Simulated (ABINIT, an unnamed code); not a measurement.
# HgS (Cinnabar): one start, several treatments of the self-energy

Aim: compare treatments of exchange, screening and correlation for the gap of HgS (Cinnabar).

Calculated with ABINIT 10.8.3; PBE and many-body steps on it, plane waves.

This is a report of a sequence of runs, with most program output left out.

**1. Set-up**

It takes space group P3_221 (No. 154, trigonal). Conventional cell: a = 4.145 Å, b = 4.145 Å, c = 9.496 Å, α = 90.00°, β = 90.00°, γ = 120.00°. Nearest to Hg lie 2 S at 2.37 Å. Nearest to S lie 2 Hg at 2.37 Å. Farther neighbours and most contacts between anions are not listed.

The cell and positions come from the Crystallography Open Database and are kept as given unless a step says otherwise. Spin-orbit coupling is left out unless a step names it.

**2. Empty states on the mesh, 3×3×2 mesh, 506 bands**

This step: ABINIT 10.8.3; DFT, PBE, plane waves, norm-conserving pseudopotentials.

The sums over transitions need many empty states on a uniform mesh; this step solves for them.

The input, run.abi:

```
acell 3*1.0 Angstrom
rprim 
  4.145000000008 -0.000000000002 0.000000000000
  -2.072500000002 3.589675298694 0.000000000000
  0.000000000000 0.000000000000 9.496000000000
ntypat 2
znucl 80 16
natom 6
typat 1 1 1 2 2 2
xred 
  0.719800000000 0.000000000000 0.666666666667
  0.000000000000 0.719800000000 0.333333333333
  0.280200000000 0.280200000000 0.000000000000
  0.488900000000 0.000000000000 0.166666666667
  0.000000000000 0.488900000000 0.833333333333
  0.511100000000 0.511100000000 0.500000000000
pp_dirpath "pseudos"
pseudos "Hg.upf, S.upf"
ecut 29
ngkpt 3 3 2
nshiftk 1
shiftk 0 0 0
kptopt 1
chksymbreak 0
iscf -2
irdden 1
istwfk *1
nband 506
nbdbuf 46
tolwfr 1e-09
nstep 60
prtvol 0
indata_prefix "in"
outdata_prefix "out"
tmpdata_prefix "tmp"
```

On the command line:

```
OMP_NUM_THREADS=1 mpirun -n 8 abinit run.abi > log
```

Wall time 4.6 min (8 MPI ranks of Arm Neoverse V2, shared host); peak memory 0.97 GiB.

This step gave:

| Item | Value |
| --- | --- |
| gap | 1.441 eV |
| k of the valence top | 0, 0, 0 |
| k of the conduction bottom | 0, 0, 0 |
| least direct gap | 1.441 eV |
| k points computed | 6 |
| lowest point of the top converged band, above the valence top | 110.6524 eV |

On this mesh the gap is 1.441 eV.

The density comes from a self-consistent run that is not shown.

**3. Screening, 3×3×2 mesh, 211 bands, screening to 141.5 eV**

The RPA dielectric matrix is built and inverted for each q.

This step: RPA screening on PBE, plane waves, norm-conserving pseudopotentials.

run.abi, as its differences from that of step 2:

```diff
@@ -24,10 +24,11 @@
 chksymbreak 0
-iscf -2
-irdden 1
 istwfk *1
-nband 506
-nbdbuf 46
-tolwfr 1e-09
-nstep 60
-prtvol 0
+occopt 1
+irdwfk 1
+optdriver 3
+nband 211
+ecuteps 5.2
+inclvkb 2
+awtr 1
+symchi 1
 indata_prefix "in"
```

The job ended after 1.8 min (8 MPI ranks; peak memory 3.9 GiB).

Numbers from this step:

| Property | Result |
| --- | --- |
| ε∞ with local fields, on this mesh, along the program's q direction | 8.52 |
| the same without local fields | 9.900 |
| plasma frequency | 27.59 eV |
| plane waves in the screening matrix | 493 |

Local fields lower ε∞ by 14 %. On a Γ-centred mesh this coarse the value itself is usually too large, while a short band sum pulls it down.

**4. G0W0, Godby-Needs plasmon pole**

The self-energy is evaluated for the states that the input lists, and the levels follow from it, in one-shot runs by the linearised quasiparticle equation.

This step: G0W0 on PBE, plane waves, norm-conserving pseudopotentials.

run.abi, as its differences from that of step 3:

```diff
@@ -27,8 +27,15 @@
 irdwfk 1
-optdriver 3
+optdriver 4
 nband 211
+gwcalctyp 0
+ecutsigx 29
+symsigma 1
+nkptgw 1
+kptgw 
+  0.0000000000 0.0000000000 0.0000000000
+bdgw 
+  38 42
 ecuteps 5.2
-inclvkb 2
-awtr 1
-symchi 1
+irdscr 1
+ppmodel 1
 indata_prefix "in"
```

The job ended after 11 s (8 MPI ranks; peak memory 2.4 GiB).

This step gave:

* G0W0 gap on the points computed: 2.304 eV
* starting gap on the mesh: 1.441 eV
* k of the valence top: 0, 0, 0
* k of the conduction bottom: 0, 0, 0
* Z at the valence top: 0.789
* Z at the conduction bottom: 0.806
* least direct G0W0 gap on the computed points: 2.304 eV

The gap on the mesh goes from 1.44 eV to 2.30 eV, a correction of +0.86 eV.

**5. G0W0, Engel-Farid plasmon pole**

run.abi, as its differences from that of step 4:

```diff
@@ -39,3 +39,3 @@
 irdscr 1
-ppmodel 1
+ppmodel 4
 indata_prefix "in"
```

Run time: 9.6 s. Hardware: 8 MPI ranks; peak memory 2.1 GiB; 75 s of CPU time.

Numbers from this step:

| Property | Result |
| --- | --- |
| G0W0 gap on the points computed | 2.328 eV |
| starting gap on the mesh | 1.441 eV |
| k of the valence top | 0, 0, 0 |
| k of the conduction bottom | 0, 0, 0 |
| Z at the valence top | 0.794 |
| Z at the conduction bottom | 0.813 |
| least direct G0W0 gap on the computed points | 2.328 eV |

Against G0W0 in ABINIT (3×3×2 mesh, 211 bands, screening to 141.5 eV, Godby-Needs plasmon pole), the gap moves by +0.024 eV.

**6. G0W0, von der Linden-Horsch plasmon pole**

run.abi, as its differences from that of step 5:

```diff
@@ -39,3 +39,3 @@
 irdscr 1
-ppmodel 4
+ppmodel 3
 indata_prefix "in"
```

Elapsed: 9.5 s, on 8 MPI ranks; peak memory 2.2 GiB; 75 s of CPU time.

Numbers from this step:

```
G0W0 gap on the points computed              : 2.416 eV
starting gap on the mesh                     : 1.441 eV
k of the valence top                         : 0, 0, 0
k of the conduction bottom                   : 0, 0, 0
least direct G0W0 gap on the computed points : 2.416 eV
```

Against G0W0 in ABINIT (3×3×2 mesh, 211 bands, screening to 141.5 eV, Godby-Needs plasmon pole), the gap moves by +0.112 eV.

**7. One-shot COHSEX**

This step: one-shot COHSEX on PBE, plane waves, norm-conserving pseudopotentials.

run.abi, as its differences from that of step 6:

```diff
@@ -29,3 +29,3 @@
 nband 211
-gwcalctyp 0
+gwcalctyp 7
 ecutsigx 29
@@ -39,3 +39,2 @@
 irdscr 1
-ppmodel 3
 indata_prefix "in"
```

Run time: 3.4 s. Hardware: 8 MPI ranks; peak memory 1.4 GiB.

This step gave:

```
quasiparticle gap on the points computed              : 2.701 eV
starting gap on the mesh                              : 1.441 eV
k of the valence top                                  : 0, 0, 0
k of the conduction bottom                            : 0, 0, 0
least direct quasiparticle gap on the computed points : 2.701 eV
```

Against G0W0 in ABINIT (3×3×2 mesh, 211 bands, screening to 141.5 eV, Godby-Needs plasmon pole), the gap moves by +0.397 eV.

**8. One-shot Hartree-Fock**

This step: one-shot Hartree-Fock on PBE, plane waves, norm-conserving pseudopotentials.

run.abi, as its differences from that of step 7:

```diff
@@ -28,4 +28,4 @@
 optdriver 4
-nband 211
-gwcalctyp 7
+nband 43
+gwcalctyp 5
 ecutsigx 29
@@ -37,4 +37,4 @@
   38 42
-ecuteps 5.2
-irdscr 1
+ixc_sigma 40
+fftgw 31
 indata_prefix "in"
```

Elapsed: 3.1 s, on 8 MPI ranks; peak memory 0.55 GiB; 23 s of CPU time.

This step gave:

- quasiparticle gap on the points computed: 7.212 eV
- starting gap on the mesh: 1.441 eV
- k of the valence top: 0, 0, 0
- k of the conduction bottom: 0, 0, 0
- least direct quasiparticle gap on the computed points: 7.212 eV

Against G0W0 in ABINIT (3×3×2 mesh, 211 bands, screening to 141.5 eV, Godby-Needs plasmon pole), the gap moves by +4.908 eV.

**9. The runs together**

Times are wall times on 8 MPI ranks of Arm Neoverse V2, shared host, good to a factor of about two. A run's time includes the screening step that it read.

```csv
run,mesh,bands,screening cutoff (eV),DFT gap (eV),gap on the mesh (eV),direct (eV),ε∞ used,time
"G0W0, Godby-Needs plasmon pole",3×3×2,211,141.5,1.441,2.304,2.304,8.52,2 min
"G0W0, Engel-Farid plasmon pole",3×3×2,211,141.5,1.441,2.328,2.328,8.52,2 min
"G0W0, von der Linden-Horsch plasmon pole",3×3×2,211,141.5,1.441,2.416,2.416,8.52,1.9 min
one-shot COHSEX,3×3×2,211,141.5,1.441,2.701,2.701,8.52,1.8 min
one-shot Hartree-Fock,3×3×2,-,-,1.441,7.212,7.212,-,3.1 s
```

**10. Summary of results**

- G0W0, Godby-Needs plasmon pole: 2.304 eV
- G0W0, Engel-Farid plasmon pole: 2.328 eV
- G0W0, von der Linden-Horsch plasmon pole: 2.416 eV
- one-shot COHSEX: 2.701 eV
- one-shot Hartree-Fock: 7.212 eV
- known limits: not at the basis limit; no spin-orbit coupling; coarse k mesh

**Reading.** G0W0, Engel-Farid plasmon pole: +0.024 eV against G0W0, Godby-Needs plasmon pole. G0W0, von der Linden-Horsch plasmon pole: +0.112 eV against G0W0, Godby-Needs plasmon pole. One-shot COHSEX: +0.397 eV against G0W0, Godby-Needs plasmon pole. One-shot Hartree-Fock: +4.908 eV against G0W0, Godby-Needs plasmon pole. Bare exchange alone opens the gap to 7.21 eV; against G0W0, correlation takes back 4.91 eV. Static COHSEX lies above G0W0: it lacks the factor Z and overstates the Coulomb hole of the filled states. Bands and cutoff are finite, so the gap is not at the basis limit. The miss can reach some tenths of an eV and take either sign; the mesh is an error of its own. In the G0W0 runs levels were corrected at 1 k point alone, so a gap called «on the mesh» is the least over those, and an edge elsewhere would be missed. The 3×3×2 mesh is coarse for this cell, which bears on the long-range parts of exchange and screening. The many-body steps are scalar-relativistic: spin-orbit coupling is not in them.

[Paths, hosts, dates, memory and timing lines, banners, echoed tables and standing remarks are left out of the program output.]

[Logs are printed without paths, hosts, clocks, repeated set-up lines and the standing remarks that a program may print on its own settings, such as how far it seeks lower states.]

[Runs of the session that timed out or met a known fault of the program may be left out.]

[Hosts, paths, dates, database ids (printed as entryN), source tags and the programs' standing remarks are cut or masked in the printed files.]

[G0W0 gaps are taken among the corrected bands and points alone; a level outside them can change the order at an edge.]

[Where the unnamed code stands beside ABINIT at settings called matched, ABINIT's density can come from a denser mesh and the files from another edition; pairs whose starting gaps differed by over 0.03 eV were left out, so agreement reads better than it is.]
